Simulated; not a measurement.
# Charge state +1 of Rb_Zn in ZnS (F-43m), part 3 of 3

Wanted: the geometry of Rb_Zn at charge +1 in ZnS (F-43m), and the states that it brings. We take a cell of 54 host atoms with 1 Zn taken out and 1 Rb put in.

Plane-wave PAW DFT, r2SCAN; relaxation and single points of a defect supercell at fixed charge in a uniform background.

So far. Step 3 (Relaxation): Among the atoms that came to bonding distance: S28–S32 2.15 Å (from 3.81).

### Step 4. Levels and charges at this geometry

Level of this step: plane-wave PAW DFT, r2SCAN; single point of a charged defect supercell on the structure relaxed with r2SCAN; PAW set soft_1.

Defect states can disperse in a cell of this size, so the energy is taken again at a 2×2×2 shifted mesh, on the relaxed structure. This run also reports how far each state near the gap is spread.

The sampling is now a 2×2×2 shifted mesh.

The input, qp1.point/input.yaml:

```yaml
crystal:
  checkpoint: "../qp1.relax_smeared.run"
  host: checkpoint
total_charge: 1
basis:
  ecutwfc: 500
  xc_grid: 2
hamiltonian:
  xc: r2scan
  pseudopotentials: { kind: paw, paw: { folder: soft_1 } }
kpoints:
  mp_grid: { grid: [2, 2, 2], shift: [0.5, 0.5, 0.5] }
scf:
  occupations: { method: fermi_dirac, width: 0.01 }
  max_iter: 100
output:
  forces: true
  eigenvalues: true
  charged_corrections:
    epsilon: 6.09
    static_epsilon: 9.21
    defect_position: [0.666667, 0.333333, 0.666667]
  eigenstates: { localisation: true }
  populations: true
  band_densities: [{ bands: [v1, v1] }, { bands: [c1, c1] }]
  write_density: true
  write_potential: true
  volumetric_format: npy
  elf: true
checkpoint:
  read: "../qp1.relax_smeared.run"
  write: "../qp1.point.run"
  compress: false
  write_wavefunctions: false
  write_every: 100000
```

Command:

```bash
dft run input.yaml --threads 4 --pin off --max-ram 15073MiB --backend cpu --events-out ev --progress --plain --runs-dir out
```

Numbers of over 12 decimals in the logs are rounded to 6 here.

What it wrote:

```text
[...]
crystal.checkpoint: the structure is that of <dir>, a `relax` run, at its step 22: its result, under r2scan at a charge of 1 e; 54 atoms read, 0 with a starting moment; crystal.structure_sha256 for this input is
[...]
Crystal: 54 atoms, lattice volume = 1057.178 Å³
Basis set: ecut = 500 eV, 26813 PW (Γ), exchange–correlation on 180×180×180 points (8 copies of the dense FFT grid, shifted against one another)
Bands: 295, of which v1, the nominal top of the filled ones, is band 241 counted from 1 (240 counted from 0)
Symmetry: 1 space group operations
[...]
k-points: 4 of 8 (time reversal used)
[...]
SCF iter   9: F=-114258.934197 eV  HF=-114258.934197 eV  |F-HF|=4.98e-9  |Δ(HF+E_count)|=   2.42e-8  Δρ=1.34e-6  dr2=2.13e-8  dr2_τ=4.49e-10  ethr=2.07e-11  ⟨swp⟩=10.0  Hψ=8470  notcnv=0
SCF 1 converged in 9 iterations: F = -114258.934197 eV  dr2 = 2.13e-8
[...]
SCF converged after 9 iterations
Free energy (F): -114258.934197 eV
[...]
Internal energy: -114258.934197 eV  (E = F + TS)
E sigma→0 (E₀):  -114258.934197 eV
Fermi energy:    6.837073 eV
[...]
--- Forces (eV/Å), atoms counted from 1 ---
  atom   1  Zn     0.02020703     0.01947901     0.01882281
  atom   2  S     -0.03889393     0.05388319    -0.02519192
  [... 2 atoms left out ...]
  atom   5  Zn     0.03064915     0.00940393     0.01104983
  [... 3 atoms left out ...]
  atom   9  Zn     0.03291734     0.01394912     0.01071890
  [... 12 atoms left out ...]
  atom  22  S     -0.03408733    -0.00994596    -0.00050950
  [... 1 atom left out ...]
  atom  24  S     -0.00373748    -0.03951557    -0.00764228
  [... 3 atoms left out ...]
  atom  28  S     -0.00816178    -0.12500527     0.08575909
  [... 8 atoms left out ...]
  atom  37  Zn     0.05635273    -0.00843304     0.03170529
  [... 2 atoms left out ...]
  atom  40  S     -0.02686814     0.00108423    -0.01686961
  atom  41  Zn     0.03308251     0.03808249     0.02766004
  [... 3 atoms left out ...]
  atom  45  Zn     0.02612145     0.02350801     0.02316751
  [... 1 atom left out ...]
  atom  47  Rb    -0.08593061    -0.04104524     0.01795279
  [... 7 atoms left out ...]
  max |Σ_I F_I| component: 7.26e-4 eV/Å
--- Charged-cell corrections in eV (Makov–Payne, q = +1.000 e, ε = 6.090 of the electrons, 9.210 with the ions) ---
[...]
E_corr1          = +0.335193  (monopole, q²α_M/2εL)
  F Makov-Payne    = n/a  (the rows are of the electrons' constant alone; dft place-levels tells what screens the charge)
[...]
--- Band table (eV) ---
[...]
[... further k-points left out ...]
--- Löwdin populations: 54 sites ---
  site symbol       q [e]
     0     Zn     10.6697
     1      S      7.1097
  [... 2 atoms left out ...]
     4     Zn     10.6696
  [... 3 atoms left out ...]
     8     Zn     10.6693
  [... 12 atoms left out ...]
    21      S      7.1297
  [... 1 atom left out ...]
    23      S      7.1361
  [... 3 atoms left out ...]
    27      S      6.6048
  [... 8 atoms left out ...]
    36     Zn     10.6936
  [... 2 atoms left out ...]
    39      S      7.1315
    40     Zn     10.6699
  [... 3 atoms left out ...]
    44     Zn     10.6701
  [... 1 atom left out ...]
    46     Rb      8.3159
  [... 7 atoms left out ...]
  spilling = 0.010489 (of n_electrons = 482.000000)
--- Band densities, each state counted as filled ---
  window                                       electrons  max residual (eV)  cut levels
  bands: [v1, v1]                               2.000000             2.2e-9           0
  bands: [c1, c1]                               2.000000             2.7e-4           0
```

Run time: 3.5 min. Hardware: 4 threads of Arm Neoverse V1, shared host; peak memory 7.1 GiB.

Under r2SCAN at a 2×2×2 shifted mesh the largest force component on this structure is 0.14 eV/Å, so it isn't at rest in these settings.

States next to the filling edge at the first k-point, on the run's own zero (eigenstates.tsv). The participation number counts the atoms that a state is spread over, of 54; bands count from 0.

```csv
spin,band,energy (eV),occupation,participation,largest share on,share
both,235,5.155,2.00,32.5,S24,0.09
both,236,5.230,2.00,33.7,S40,0.07
both,237,5.361,2.00,20.2,S24,0.15
both,238,5.481,2.00,10.1,S22,0.27
both,239,5.593,2.00,33.8,S38,0.05
both,240,5.720,2.00,18.7,S40,0.17
both,241,8.195,0.00,4.2,S32,0.35
both,242,8.805,0.00,50.1,Zn53,0.03
both,243,9.475,0.00,37.9,Zn51,0.07
both,244,9.564,0.00,40.2,Zn51,0.06
both,245,9.689,0.00,34.8,Zn25,0.08
```

Under r2SCAN at the first k-point of a 2×2×2 shifted mesh, the highest filled state is spread over 19 of 54 atoms, and the lowest empty one, 2.48 eV above it, is spread over 4 of 54 atoms.

Valence electrons by atom (Löwdin), nearest atoms first, with the excess over far atoms of the same element, which can also hold differences between inequivalent host sites (the log counts sites from 0):

```csv
atom,distance from the centre (Å),electrons,excess
Rb47,1.08,8.316,-
S22,2.25,7.130,0.056
S40,2.27,7.131,0.058
S24,3.26,7.136,0.063
S28,3.46,6.605,-0.468
Zn41,3.68,10.670,-0.001
Zn5,3.68,10.670,-0.002
Zn45,3.71,10.670,-0.001
```

Smooth density of the highest filled band in the ac plane at fractional y = 0.333, through the centre, with atoms of Zn within 0.45 Å of it.

Values in units of 1e-2 Å⁻³, 13 rows by 16 columns, each cell a mean:
```
0.6 0.1 0.3 0.3 0.1 0.6 0.1 0.1 0.0 0.0 0.2 0.3 0.1 0.3 0.2 0.2
0.0 0.0 0.1 0.2 0.1 0.1 0.0 0.0 0.1 0.1 0.1 0.0 0.1 0.1 0.1 0.1
0.0 0.0 0.0 0.1 0.1 0.1 0.0 0.0 0.0 0.0 0.1 0.0 0.0 0.0 0.1 0.1
0.7 0.1 0.1 0.1 0.6 1.2 0.2 0.1 0.3 0.2 0.0 0.2 0.4 0.1 0.3 1.1
3.8 0.4 0.6 0.4 0.5 4.6 1.2 0.5 1.4 2.2 0.5 0.5 2.4 2.3 0.4 2.4
0.4 0.3 1.2 0.6 0.9 0.4 0.3 1.3 1.2 3.7 2.3 0.3 2.0 5.0 1.0 1.3
0.7 0.1 0.2 0.3 0.3 0.4 0.1 0.4 1.0 0.5 0.9 0.3 0.2 0.9 0.4 1.2
0.2 0.0 0.0 0.0 0.2 0.2 0.0 0.0 0.1 0.2 0.6 0.2 0.0 0.0 0.3 0.6
3.4 0.3 0.7 0.2 0.5 2.6 0.3 0.2 0.5 0.4 3.9 2.0 0.1 0.1 0.3 3.4
0.4 0.3 1.3 0.6 0.2 0.2 0.1 0.3 0.7 0.9 0.4 0.3 0.2 0.4 0.2 0.2
0.1 0.1 0.2 0.2 0.7 0.4 0.0 0.2 0.5 0.3 0.2 0.1 0.0 0.2 0.1 0.2
0.0 0.0 0.0 0.1 0.3 0.2 0.0 0.0 0.1 0.2 0.1 0.0 0.0 0.0 0.1 0.1
0.6 0.0 0.1 0.1 0.7 1.4 0.1 0.1 0.0 0.2 1.3 0.5 0.1 0.1 0.1 0.6
```
Columns run along a (11.4 Å), rows up along c (11.4 Å). Atoms in or near the plane, at fractional coordinates: Zn at (0.00, 0.00), Zn at (0.99, 0.34), Zn at (0.00, 0.66), Zn at (0.33, 0.02), Zn at (0.33, 0.34), Zn at (0.34, 0.66), Zn at (0.67, 0.02), Zn at (0.67, 0.35).

Smooth density of the lowest empty band in the ac plane at fractional y = 0.333, through the centre, with atoms of Zn within 0.45 Å of it.

Ten steps, logarithmic in the rise over the least value, from '_' (0.00 × 1e-2 Å⁻³) to '@' (2.78 × 1e-2 Å⁻³), each cell a mean:
```
..________________..====--++****####**++======::________________
____________________..::--++****######**++==--::..______________
______________________..::==++++**####****++==--..______________
________________________..::--==++********==--::..______________
____________________________..::--**%%%%%%**--::..______________
________________________________::==##@@@@%%++::..______________
__________________________________..==##%%##++::..______________
______________________________________..----::..________________
________________________________________________________________
__________________________________......____________......______
____________________________________....____________......______
________________________________________________________________
________________________________________________________________
________________________________________________________________
________________________________________________________________
::____......________....________......__..::..________________..
..____..::::::..______________..::::::..__..____________________
______..::----::..____________..::----::..______________________
________..::----::..____________..------..______________________
____________........______________........______________________
________________________________________________________________
______________________..__________....____..____________________
______________....::::::::::::::::::::....--::..________________
..________________--**==--====++++====----**==..________________
```
Columns run along a (11.4 Å), rows up along c (11.4 Å). Atoms in or near the plane, at fractional coordinates: Zn at (0.00, 0.00), Zn at (0.99, 0.34), Zn at (0.00, 0.66), Zn at (0.33, 0.02), Zn at (0.33, 0.34), Zn at (0.34, 0.66), Zn at (0.67, 0.02), Zn at (0.67, 0.35).

Valence density in the ac plane at fractional y = 0.333, through the centre, with atoms of Zn within 0.45 Å of it. It is the smooth field of the valence electrons, not physical close to the nuclei.

Values in e/Å³, 13 rows by 16 columns, each cell a mean:
```
 8  1  0  0  1  3  1  0  0  0  2  2  0  0  0  2
 0  0  0  1  1  0  0  0  0  0  0  0  0  0  1  0
 0  0  0  0  0  0  0  0  0  1  1  0  0  0  0  0
 2  0  0  0  1  4  0  0  0  1  1  0  0  0  0  4
13  1  0  0  1 16  3  0  0  0  0  0  0  0  0  7
 1  0  0  1  1  0  0  0  1  1  0  0  0  1  1  0
 0  0  0  0  1  0  0  0  0  1  0  0  0  0  1  0
 1  0  0  0  1  1  0  0  0  1  2  0  0  0  0  2
11  0  0  0  3 18  2  0  0  1 14  6  0  0  0 10
 1  0  1  1  0  1  1  0  1  1  1  1  0  1  1  1
 0  0  0  1  1  0  0  0  0  1  0  0  0  0  1  0
 0  0  0  0  1  0  0  0  0  0  1  0  0  0  0  0
 8  0  0  0  4 11  1  0  0  1 11  4  0  0  0  7
```
Columns run along a (11.4 Å), rows up along c (11.4 Å). Atoms in or near the plane, at fractional coordinates: Zn at (0.00, 0.00), Zn at (0.99, 0.34), Zn at (0.00, 0.66), Zn at (0.33, 0.02), Zn at (0.33, 0.34), Zn at (0.34, 0.66), Zn at (0.67, 0.02), Zn at (0.67, 0.35).

From the caveats of place-levels on the r2SCAN run of this state at a 2×2×2 shifted mesh, each cut to its opening words:

- charge +1: it parts from the run at its places by a charge that spreads by about 1.8 Å along one vector (1.6 Å or more is wide), by the spins about the atoms, where the [...]
- charge +1: its alignment with the host at atomic sites is doubtful: the mean over the far sites moves by -0.1121 eV from their farther parts to their nearer, more than [...]

### Step 5. Outcome

| Property | Result |
| --- | --- |
| charge | +1 |
| total moment | none, the run has no spin polarisation |
| energy gained in the first finished relaxation of this state as set up | 7.69 eV, from the randomly displaced start |
| largest displacement from the ideal sites | 1.19 Å |
| neighbours of Rb47 | S 2.97, S 3.01, S 3.01, S 3.02, S 3.29, S 3.31, Zn 3.35 Å |
| move of Rb47 off its site | 1.08 Å |
| highest filled state at the first k-point | spread over 19 of 54 atoms |
| lowest empty state at the first k-point | 2.48 eV above it, spread over 4 of 54 atoms |

In words: At charge +1 the cell relaxes by 7.69 eV from its start (a figure that depends in part on that start) in its first finished relaxation; after the last one (r2SCAN) atoms stand up to 1.19 Å from the ideal sites; at the first k-point the highest filled state is spread over 19 of 54 atoms and the lowest empty one lies 2.48 eV above it. place-levels (r2SCAN) holds charge +1 at 0 μB (lowest) and 2 μB (0.76 eV over the lowest), and puts (+1/0) at 0.78 eV (no change of the lowest state) above the valence top, with a gap of 2.70 eV. The energy fell by 7.692 eV from the randomly displaced start; against the sites as typed, S28 ends farthest off, by 1.19 Å, once the mean shift is taken out. Rb47 ends 1.08 Å from where it was put, so the defect's name tells the start alone. Against a neutral run at the same places, place-levels reads the difference in charge as wide (1.83 Å where it is widest against the cell, wide from 1.62 Å); the carrier so read can be that of either run. Fixed occupations did not converge here, and a width of 0.01 eV did. Keep in mind: r2SCAN makes the gap too small and tends to spread out bound carriers; force components of up to 0.14 eV/Å remain in a run at the final settings.

[Logs are printed without paths, hosts, clocks, repeated set-up lines and the standing remarks that a program may print on its own settings, such as how far it seeks lower states.]

[Hosts, paths, dates, database ids (printed as entryN), source tags and the programs' standing remarks are cut or masked in the printed files.]

[A defect's name tells the site on which it was built; relaxed atoms can leave that site.]

[For some hosts the program warned that the k-mesh of the response run may be too coarse for force constants and the static dielectric constant; such warnings are not shown here.]
